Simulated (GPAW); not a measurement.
# Be2C (Fm-3m): G0W0 with GPAW, start to end

Wanted: ground state, empty states, screening and self-energy for Be2C (Fm-3m).

Calculated with GPAW 26.7.0; PBE and many-body steps on it, plane waves.

The database entry behind the starting cell differs from later determinations by our own check (0.1 to 0.3 % short, probably kX units), so it need not match the best structure at ambient conditions.

### 1. Set-up

Symmetry: Fm-3m, No. 225, cubic system. Conventional cell: a = 4.330 Å, b = 4.330 Å, c = 4.330 Å, α = 90.00°, β = 90.00°, γ = 90.00°. Nearest to Be lie 4 C at 1.87 Å. C has 8 Be at 1.87 Å nearest. Farther neighbours are not listed.

The cell and positions come from the Crystallography Open Database and are kept as given unless a step says otherwise.

### 2. Ground state

This step: GPAW 26.7.0; DFT, PBE, plane waves, PAW.

The ground-state density comes first.

run.py

```python
import json
import numpy as np
from gpaw.mpi import world
from ase import Atoms
from gpaw import GPAW, PW, FermiDirac

atoms = Atoms(['Be', 'Be', 'C'],
    cell=[[0.0000000000, 2.1650000000, 2.1650000000],
      [2.1650000000, 0.0000000000, 2.1650000000],
      [2.1650000000, 2.1650000000, 0.0000000000]],
    scaled_positions=[[0.2500000000, 0.2500000000, 0.2500000000],
      [0.7500000000, 0.7500000000, 0.7500000000],
      [0.0000000000, 0.0000000000, 0.0000000000]],
    pbc=(True, True, True))
calc = GPAW(mode=PW(600),
    xc='PBE',
    kpts={'size': (10, 10, 10), 'gamma': True},
    occupations=FermiDirac(0.001),
    nbands=-7,
    convergence={'density': 1e-6, 'bands': -3},
    maxiter=100,
    txt='gs.txt')
atoms.calc = calc
res = {'energy': atoms.get_potential_energy()}
kpts = calc.get_ibz_k_points()
res['kpts'] = kpts
res['eigenvalues'] = [calc.get_eigenvalues(kpt=k) for k in range(len(kpts))]
res['n_electrons'] = calc.get_number_of_electrons()
calc.write('gs.gpw')

if world.rank == 0:
    with open('result.json', 'w') as f:
        json.dump(res, f, default=lambda x: x.tolist())
```

Command:

```
$ mpirun -n 4 gpaw python run.py
```

Output:

```text
__  _  _
 | _ |_)|_||  |
 |__||  | ||/\| - 26.7.0

Input parameters:
  mode=PW(ecut=600.0),
  convergence={'density': 1e-06, 'bands': -3},
  kpts=MonkhorstPack(size=(10, 10, 10), gamma=True),
  maxiter=100,
  nbands=-7,
  occupations=Occupations(name='fermi-dirac', width=0.001, fixmagmom=False),
  xc=XC(name='PBE')
  [... matrices ...]
Diagonalizing LCAO Hamiltonian
Converting LCAO to pw mode

                 Be

          Be

       C

Atoms  # Å, Bohr magnetons
|   | symbol |        x |        y |        z |    initial magnetic moments |
| 0 |     Be | 1.082500 | 1.082500 | 1.082500 | ( 0.0000,  0.0000,  0.0000) |
| 1 |     Be | 3.247500 | 3.247500 | 3.247500 | ( 0.0000,  0.0000,  0.0000) |
| 2 |      C | 0.000000 | 0.000000 | 0.000000 | ( 0.0000,  0.0000,  0.0000) |

Unit cell  # Å
| periodic |        x |        y |        z |  lengths |    angles |
|      yes | 0.000000 | 2.165000 | 2.165000 | 3.061772 | 60.000000 |
|      yes | 2.165000 | 0.000000 | 2.165000 | 3.061772 | 60.000000 |
|      yes | 2.165000 | 2.165000 | 0.000000 | 3.061772 | 60.000000 |

Number of symmetries: 48
Symmetry operations  # r_c * U_cc + t_c -> r_c
|    | kind |            matrix            |
|  0 |  σ   |  1, 0, 0,  1, 0,-1,  1,-1, 0 |
|  1 |  C2  |  1, 0, 0,  1,-1, 0,  1, 0,-1 |
|  2 |  E   |  1, 0, 0,  0, 1, 0,  0, 0, 1 |
|  3 |  σ   |  1, 0, 0,  0, 0, 1,  0, 1, 0 |
|  4 |  C4  |  1, 0,-1,  1, 0, 0,  1,-1, 0 |
|  5 |  S6  |  1, 0,-1,  1,-1, 0,  1, 0, 0 |
|  6 |  σ   |  1, 0,-1,  0, 1,-1,  0, 0,-1 |
|  7 |  C3  |  1, 0,-1,  0, 0,-1,  0, 1,-1 |
|  8 |  S6  |  1,-1, 0,  1, 0, 0,  1, 0,-1 |
|  9 |  C4  |  1,-1, 0,  1, 0,-1,  1, 0, 0 |
| 10 |  C3  |  1,-1, 0,  0,-1, 1,  0,-1, 0 |
| 11 |  σ   |  1,-1, 0,  0,-1, 0,  0,-1, 1 |
| 12 |  σ   |  0, 1, 0,  1, 0, 0,  0, 0, 1 |
| 13 |  C4  |  0, 1, 0,  0, 1,-1, -1, 1, 0 |
| 14 |  C3  |  0, 1, 0,  0, 0, 1,  1, 0, 0 |
| 15 |  S6  |  0, 1, 0, -1, 1, 0,  0, 1,-1 |
| 16 |  C2  |  0, 1,-1,  1, 0,-1,  0, 0,-1 |
| 17 |  σ   |  0, 1,-1,  0, 1, 0, -1, 1, 0 |
| 18 |  S4  |  0, 1,-1,  0, 0,-1,  1, 0,-1 |
| 19 |  C4  |  0, 1,-1, -1, 1, 0,  0, 1, 0 |
| 20 |  C3  |  0, 0, 1,  1, 0, 0,  0, 1, 0 |
| 21 |  σ   |  0, 0, 1,  0, 1, 0,  1, 0, 0 |
| 22 |  S6  |  0, 0, 1,  0,-1, 1, -1, 0, 1 |
| 23 |  C4  |  0, 0, 1, -1, 0, 1,  0,-1, 1 |
| 24 |  S4  |  0, 0,-1,  1, 0,-1,  0, 1,-1 |
| 25 |  C3  |  0, 0,-1,  0, 1,-1,  1, 0,-1 |
| 26 |  C2  |  0, 0,-1,  0,-1, 0, -1, 0, 0 |
| 27 |  S6  |  0, 0,-1, -1, 0, 0,  0,-1, 0 |
| 28 |  S4  |  0,-1, 1,  1,-1, 0,  0,-1, 0 |
| 29 |  C4  |  0,-1, 1,  0, 0, 1, -1, 0, 1 |
| 30 |  C2  |  0,-1, 1,  0,-1, 0,  1,-1, 0 |
| 31 |  σ   |  0,-1, 1, -1, 0, 1,  0, 0, 1 |
| 32 |  C3  |  0,-1, 0,  1,-1, 0,  0,-1, 1 |
| 33 |  S6  |  0,-1, 0,  0, 0,-1, -1, 0, 0 |
| 34 |  S4  |  0,-1, 0,  0,-1, 1,  1,-1, 0 |
| 35 |  C2  |  0,-1, 0, -1, 0, 0,  0, 0,-1 |
| 36 |  C2  | -1, 1, 0,  0, 1, 0,  0, 1,-1 |
| 37 |  S6  | -1, 1, 0,  0, 1,-1,  0, 1, 0 |
| 38 |  S4  | -1, 1, 0, -1, 0, 1, -1, 0, 0 |
| 39 |  C3  | -1, 1, 0, -1, 0, 0, -1, 0, 1 |
| 40 |  S6  | -1, 0, 1,  0, 0, 1,  0,-1, 1 |
| 41 |  C2  | -1, 0, 1,  0,-1, 1,  0, 0, 1 |
| 42 |  C3  | -1, 0, 1, -1, 1, 0, -1, 0, 0 |
| 43 |  S4  | -1, 0, 1, -1, 0, 0, -1, 1, 0 |
| 44 |  C2  | -1, 0, 0,  0, 0,-1,  0,-1, 0 |
| 45 |  i   | -1, 0, 0,  0,-1, 0,  0, 0,-1 |
| 46 |  σ   | -1, 0, 0, -1, 1, 0, -1, 0, 1 |
| 47 |  C2  | -1, 0, 0, -1, 0, 1, -1, 1, 0 |

BZ-sampling:
  Number of BZ points: 1000
  Number of IBZ points: 47

  Monkhorst-Pack size: [10, 10, 10]
  Monkhorst-Pack shift: [0.05, 0.05, 0.05]

K-points  # in reciprocal-cell coordinates
|     |                                coordinates |     weight |
|   0 | (  0.00000000,   0.00000000,   0.00000000) | 0.00100000 |
|   1 | (  0.10000000,   0.10000000,   0.00000000) | 0.00600000 |
|   2 | (  0.10000000,   0.10000000,   0.10000000) | 0.00800000 |
|   3 | (  0.20000000,   0.10000000,   0.10000000) | 0.01200000 |
|   4 | (  0.20000000,   0.20000000,   0.00000000) | 0.00600000 |
|   5 | (  0.20000000,   0.20000000,   0.10000000) | 0.02400000 |
|   6 | (  0.20000000,   0.20000000,   0.20000000) | 0.00800000 |
|   7 | (  0.30000000,   0.20000000,   0.10000000) | 0.02400000 |
|   8 | (  0.30000000,   0.20000000,   0.20000000) | 0.02400000 |
|   9 | (  0.30000000,   0.30000000,   0.00000000) | 0.00600000 |
| ... |                                            |            |
|  46 | (  0.50000000,   0.50000000,   0.50000000) | 0.00400000 |

Plane wave coefficients: 700
Cutoff: 600.0 eV

Spin-components: 1 (collinear spins)
Bands:           11
Projectors:      11
Spin-degeneracy: 2
Datatype:        complex128

  Storage: CPU
  Wave functions: 5_335_440 bytes (1_333_860 per core)
  Projectors: 9_700_800 bytes (2_425_200 per core)
  [... matrices ...]
Parallelization:
  kpt:    4
  domain: 1
  band:   1

Density:
  Valence electrons: 8.0
  Components: 1
  Grid points: [18 18 18]
  Charge: 0.0  # |e|

Potential:
  Grid points: [18 18 18]

species:
  Be:
    name:    Beryllium
    Z:       4.0
    valence: 2
    core:    2
    charge:  0.0  # [|e|]
    compensation charges:
      type: gauss
      rc: 0.25  # [Å]
      lmax: 2
    cutoffs:
      filter: 1.42  # [Å]
      core: 1.77  # [Å]
    projectors
    | kind |    occ | energy [eV] | rcut [Å] |
    |   2s |  2.000 |      -5.610 |    0.794 |
    |   2p |  0.000 |      -2.018 |    0.794 |
    |    s |        |      21.602 |    0.794 |

    Using partial waves for Be as LCAO basis

  C:
    name:    Carbon
    Z:       6.0
    valence: 4
    core:    2
    charge:  0.0  # [|e|]
    compensation charges:
      type: gauss
      rc: 0.20  # [Å]
      lmax: 2
    cutoffs:
      filter: 1.14  # [Å]
      core: 1.14  # [Å]
    projectors
    | kind |    occ | energy [eV] | rcut [Å] |
    |   2s |  2.000 |     -13.751 |    0.635 |
    |   2p |  2.000 |      -5.284 |    0.635 |
    |    s |        |      13.461 |    0.635 |
    |    p |        |      21.927 |    0.635 |
    |    d |        |       0.000 |    0.635 |

    Using partial waves for C as LCAO basis

Reference energy: -1823.998063  # eV

eigensolver:
  PPCG
  Converge bands: -3
  niter=2

density mixing:
  MSR1-Mixer
  Pratt-step length: 0.05
  Maximum mixing coefficient: 0.75
  Old densities: 10
  SVD Regularization: 0.005
  Good broyden scale: 1.0
  Trust region scale: 1.0
  Backstep threshold: 4.0
  History deletion threshold: 6.0
  Fourier metric: weight=20.0, sigma=0.015

occupation numbers:
  Fermi-Dirac:
    width: 0.0010  # eV

poisson solver:
  ecut: 4800.0  # eV

xc functional:
  name: PBE with 2 nearest neighbor stencil

Initialization done in: 2.875 s

convergence criteria:
- Maximum integral of absolute [dens]ity change: 1e-06 electrons / valence electron
- Maximum [total energy] change in last 3 cyles: 0.0005 eV / valence electron
- Maximum integral of absolute [eigenst]ate change: 4e-08 eV^2 / valence electron
maximum number of iterations: 100

SCF iterations
|iter     |     time |      energy | eigst |  dens |
|iter:   1|  |  -18.117201 | +0.81 |       |
|iter:   2|  |  -17.916442 | -1.38 | -0.70 |
|iter:   3|  |  -17.244498 | -0.91 | -0.74 |
|iter:   4|  |  -17.249158 | -2.80 | -1.39 |
|iter:   5|  |  -17.251683 | -3.41 | -1.76 |
|iter:   6|  |  -17.251704c| -5.59 | -2.99 |
|iter:   7|  |  -17.251706c| -6.66 | -3.44 |
|iter:   8|  |  -17.251706c| -7.55c| -4.90 |
|iter:   9|  |  -17.251706c| -8.36c| -5.37 |
|iter:  10|  |  -17.251706c| -8.95c| -6.48c|

Converged in 10 steps
SCF loop duration: 2.091 s (0.209 s/step)
Energy contributions relative to reference atoms: (reference = -1823.998063)
  [... matrices ...]
Energy contributions:
  Kinetic:          15.874238
  Coulomb:         -11.452674
  Zero:             -0.102353
  External:          0.000000
  Xc:              -21.570918
  Entropy:          -0.000000
  Spinorbit:         0.000000
  ----------------------------
  Free energy:     -17.251706
  Extrapolated:    -17.251706

dipole moment: (-8.563370, -8.563370, -8.563370)  # |e|*Ang

Fermi level: 9.404
Eigenvalues  # (at kpt = [0.000, 0.000, 0.000])
| band index |      eig [eV] | occ [0-2] |
|          0 |        -6.303 |     2.000 |
|          1 |         8.762 |     2.000 |
|          2 |         8.762 |     2.000 |
|          3 |         8.762 |     2.000 |
|          4 |        12.871 |     0.000 |
|          5 |        12.871 |     0.000 |
|          6 |        12.871 |     0.000 |
|          7 |        15.478 |     0.000 |
|          8 |        21.953 |     0.000 |
|          9 |        21.953 |     0.000 |
|         10 |        21.953 |     0.000 |

Gap: 1.161 eV
Transition (v -> c):
  (s=0, k=0, n=3, [0.00, 0.00, 0.00]) -> (s=0, k=41, n=4, [0.50, 0.50, 0.00])
Direct/indirect transitions are different
Direct gap: 4.109 eV
Transition at: (s=0, k=0, n=3, [0.00, 0.00, 0.00])
# Writing to gs.gpw (mode='')
  [... matrices ...]
```

It took 7.7 s on 4 MPI ranks of AMD EPYC 7R43, shared host; peak memory 0.63 GiB; 29 s of CPU time.

Numbers from this step:

| Property | Result |
| --- | --- |
| total energy | -17.25 eV |
| gap | 1.161 eV |
| k of the valence top | 0, 0, 0 |
| k of the conduction bottom | 0.5, 0.5, 0 |
| least direct gap | 4.109 eV |

The gap is indirect, with the least direct gap 2.95 eV higher.

### 3. Bands along the symmetry lines

Levels along a band path, at the cheap level, show where the edges lie and whether the meshes to come will hold them.

run.py

```python
import json
import numpy as np
from gpaw.mpi import world
from gpaw import GPAW

path = [[0.000000, 0.000000, 0.000000],
    [0.062500, 0.000000, 0.062500],
    [0.125000, 0.000000, 0.125000],
    [0.187500, 0.000000, 0.187500],
    [0.250000, 0.000000, 0.250000],
    [0.312500, 0.000000, 0.312500],
    [0.375000, 0.000000, 0.375000],
    [0.437500, 0.000000, 0.437500],
    [0.500000, 0.000000, 0.500000],
    [0.515625, 0.031250, 0.515625],
    [0.531250, 0.062500, 0.531250],
    [0.546875, 0.093750, 0.546875],
    [0.562500, 0.125000, 0.562500],
    [0.578125, 0.156250, 0.578125],
    [0.593750, 0.187500, 0.593750],
    [0.609375, 0.218750, 0.609375],
    [0.625000, 0.250000, 0.625000],
    [0.375000, 0.375000, 0.750000],
    [0.328125, 0.328125, 0.656250],
    [0.281250, 0.281250, 0.562500],
    [0.234375, 0.234375, 0.468750],
    [0.187500, 0.187500, 0.375000],
    [0.140625, 0.140625, 0.281250],
    [0.093750, 0.093750, 0.187500],
    [0.046875, 0.046875, 0.093750],
    [0.000000, 0.000000, 0.000000],
    [0.062500, 0.062500, 0.062500],
    [0.125000, 0.125000, 0.125000],
    [0.187500, 0.187500, 0.187500],
    [0.250000, 0.250000, 0.250000],
    [0.312500, 0.312500, 0.312500],
    [0.375000, 0.375000, 0.375000],
    [0.437500, 0.437500, 0.437500],
    [0.500000, 0.500000, 0.500000],
    [0.500000, 0.468750, 0.531250],
    [0.500000, 0.437500, 0.562500],
    [0.500000, 0.406250, 0.593750],
    [0.500000, 0.375000, 0.625000],
    [0.500000, 0.343750, 0.656250],
    [0.500000, 0.312500, 0.687500],
    [0.500000, 0.281250, 0.718750],
    [0.500000, 0.250000, 0.750000],
    [0.500000, 0.218750, 0.718750],
    [0.500000, 0.187500, 0.687500],
    [0.500000, 0.156250, 0.656250],
    [0.500000, 0.125000, 0.625000],
    [0.500000, 0.093750, 0.593750],
    [0.500000, 0.062500, 0.562500],
    [0.500000, 0.031250, 0.531250],
    [0.500000, 0.000000, 0.500000]]
calc = GPAW('gs.gpw').fixed_density(kpts=path,
    symmetry='off',
    nbands=14,
    convergence={'bands': 10},
    txt='bands.txt')
res = {}
kpts = calc.get_ibz_k_points()
res['kpts'] = kpts
res['eigenvalues'] = [calc.get_eigenvalues(kpt=k) for k in range(len(kpts))]
res['n_electrons'] = calc.get_number_of_electrons()

if world.rank == 0:
    with open('result.json', 'w') as f:
        json.dump(res, f, default=lambda x: x.tolist())
```

Command:

```
$ mpirun -n 4 gpaw python run.py
```

Output:

```text
Diagonalizing LCAO Hamiltonian
Converting LCAO to pw mode
convergence criteria:
- Maximum integral of absolute [eigenst]ate change: 4e-08 eV^2 / valence electron
maximum number of iterations: 100

SCF iterations
|iter     |     time |      energy | eigst |  dens |
|iter:   1|  |             | +1.09 |       |
|iter:   2|  |             | -1.14 |       |
|iter:   3|  |             | -2.82 |       |
|iter:   4|  |             | -4.19 |       |
|iter:   5|  |             | -5.64 |       |
|iter:   6|  |             | -6.82 |       |
|iter:   7|  |             | -7.81c|       |
SCF steps: 7
  __  _  _
 | _ |_)|_||  |
 |__||  | ||/\| - 26.7.0

Input parameters:
  mode=PW(ecut=600.0),
  convergence={'bands': 10},
  gpts=array([18, 18, 18]),
  kpts=KPoints(kpts=array([[0.      , 0.      , 0.      ],
         [0.0625  , 0.      , 0.0625  ],
         [0.125   , 0.      , 0.125   ],
         [0.1875  , 0.      , 0.1875  ],
[...]
[0.515625, 0.03125 , 0.515625],
[...]
[0.546875, 0.09375 , 0.546875],
[...]
[0.578125, 0.15625 , 0.578125],
[...]
[0.609375, 0.21875 , 0.609375],
[...]
[0.328125, 0.328125, 0.65625 ],
[...]
[0.234375, 0.234375, 0.46875 ],
[...]
[0.140625, 0.140625, 0.28125 ],
[...]
[0.046875, 0.046875, 0.09375 ],
[...]
[0.5     , 0.0625  , 0.5625  ],
         [0.5     , 0.03125 , 0.53125 ],
         [0.5     , 0.      , 0.5     ]])),
  maxiter=100,
  nbands=14,
  occupations=Occupations(name='fermi-dirac', width=0.001, fixmagmom=False),
  parallel={},
  symmetry=Symmetry(point_group=False, time_reversal=False),
  xc=XC(name='PBE')
```

The job ended after 7.3 s (4 MPI ranks; peak memory 0.64 GiB; 27 s of CPU time).

Numbers from this step:

| Property | Result |
| --- | --- |
| gap | 1.161 eV |
| k of the valence top | 0, 0, 0 |
| k of the conduction bottom | 0.5, 0, 0.5 |
| least direct gap | 4.109 eV |

The gap is 1.161 eV, as in the run before at this level.

Electronic bands along the path, in eV, zero at the top of the highest filled band; v1 is the highest filled band, c1 the lowest empty one:

```tsv
point	v4	v3	v2	v1	c1	c2	c3	c4
Γ	-15.07	0.00	0.00	0.00	4.11	4.11	4.11	6.72
halfway	-13.77	-3.16	-3.12	-3.12	4.12	4.90	8.46	8.46
X	-11.44	-6.79	-4.75	-4.75	1.16	5.74	13.26	13.26
halfway	-11.36	-6.67	-5.57	-4.56	2.02	6.34	12.74	12.77
U	-11.28	-6.87	-6.31	-4.00	3.30	8.31	11.55	11.59
jump to K	-11.28	-6.87	-6.31	-4.00	3.30	8.31	11.55	11.59
halfway	-13.61	-5.07	-3.62	-1.10	5.87	6.25	7.70	8.21
Γ	-15.07	0.00	0.00	0.00	4.11	4.11	4.11	6.72
halfway	-14.08	-4.84	-1.17	-1.17	5.47	5.47	6.16	8.60
L	-12.19	-8.74	-1.84	-1.84	5.00	5.00	7.00	9.81
halfway	-11.74	-8.06	-4.13	-3.40	5.16	6.59	9.77	10.64
W	-11.11	-6.28	-5.92	-5.92	5.73	8.13	9.55	9.55
halfway	-11.29	-6.56	-5.59	-5.14	2.95	6.80	11.19	13.15
X	-11.44	-6.79	-4.75	-4.75	1.16	5.74	13.26	13.26
```

The electronic bands as a text plot (rows in eV, shown from -8.0 to 7.2 only):

```
    6.8 |+++++          +        ++  ++++      +++++  ++     +
    6.2 |              +        +           +++      +        ++
    5.6 |  +++    +++++       +++++++      ++++     +  +++++    +
    5.0 |     ++++          ++     ++    +++   ++++++++
    4.3 |+++++++           +         ++++                   +
    3.7 |
    3.1 |       ++       ++                                  +
    2.4 |               +                                     +
    1.8 |         +    +                                       +
    1.2 |          ++++                                         +
    0.5 |
   -0.1 |**                        ******
   -0.7 | ***                    **  *  ****
   -1.4 |  **                   *  **       ****
   -2.0 |    *                **   **    **     *****
   -2.6 |                   **   **                 **
   -3.3 |     **           *               *         **
   -3.9 |       **       **     ***                   **
   -4.5 |       *********     **                       **       *
   -5.2 |             *     **  *           *           **   ***
   -5.8 |         *    **  *                             *****
   -6.4 |          **  ****   **             **          *******
   -7.1 |            **   ****                          *       *
   -7.7 |                                      *       *
         Γ           X  U|K            Γ         L        W     X
```

### 4. Empty states on the mesh, 6×6×6 mesh, 74 bands

The sums over transitions need many empty states on a uniform mesh; this step solves for them.

run.py

```python
import json
import numpy as np
from gpaw.mpi import world
from gpaw import GPAW

calc = GPAW('gs.gpw').fixed_density(kpts={'size': (6, 6, 6), 'gamma': True},
    parallel={'domain': 1, 'band': 1},
    txt='nscf.txt')
calc.diagonalize_full_hamiltonian(nbands=74)
calc.write('full.gpw', mode='all')
res = {}
kpts = calc.get_ibz_k_points()
res['kpts'] = kpts
res['eigenvalues'] = [calc.get_eigenvalues(kpt=k) for k in range(len(kpts))]
res['n_electrons'] = calc.get_number_of_electrons()

if world.rank == 0:
    with open('result.json', 'w') as f:
        json.dump(res, f, default=lambda x: x.tolist())
```

Command:

```
$ mpirun -n 4 gpaw python run.py
```

Output:

```text
Diagonalizing LCAO Hamiltonian
Converting LCAO to pw mode
convergence criteria:
- Maximum integral of absolute [eigenst]ate change: 4e-08 eV^2 / valence electron
maximum number of iterations: 100

SCF iterations
|iter     |     time |      energy | eigst |  dens |
|iter:   1|  |             | +0.88 |       |
|iter:   2|  |             | -1.47 |       |
|iter:   3|  |             | -3.39 |       |
|iter:   4|  |             | -4.82 |       |
|iter:   5|  |             | -6.63 |       |
|iter:   6|  |             | -7.55c|       |
SCF steps: 6
  __  _  _
 | _ |_)|_||  |
 |__||  | ||/\| - 26.7.0

Input parameters:
  mode=PW(ecut=600.0),
  convergence={'density': 1e-06, 'bands': -3},
  gpts=array([18, 18, 18]),
  kpts=MonkhorstPack(size=(6, 6, 6), gamma=True),
  maxiter=100,
  nbands=11,
  occupations=Occupations(name='fermi-dirac', width=0.001, fixmagmom=False),
  parallel={'domain': 1, 'band': 1},
  xc=XC(name='PBE')
Matrix size: 681x681
# Writing to full.gpw (mode='all')
  [... matrices ...]

timing:  # [seconds]
  Total: 1.564  # ━━━━━━━━━━━━━━━━━━━━━━━━━━━━━━━━━━━━━━━━━━━━━━━━━━━━━━━━━━━
```

The job ended after 8.2 s (4 MPI ranks; peak memory 0.63 GiB).

This step gave:

* gap: 1.161 eV
* k of the valence top: 0, 0, 0
* k of the conduction bottom: 0.5, 0.5, 0
* least direct gap: 4.109 eV
* k points computed: 16
* lowest point of the top converged band, above the valence top: 113.6616 eV

On this mesh the gap is 1.161 eV.

(Continued in part 2 of 2.)

[Paths, hosts, dates, memory and timing lines, banners, echoed tables and standing remarks are left out of the program output.]

[Logs are printed without paths, hosts, clocks, repeated set-up lines and the standing remarks that a program may print on its own settings, such as how far it seeks lower states.]

[Runs of the session that timed out or met a known fault of the program may be left out.]

[Hosts, paths, dates, database ids (printed as entryN), source tags and the programs' standing remarks are cut or masked in the printed files.]
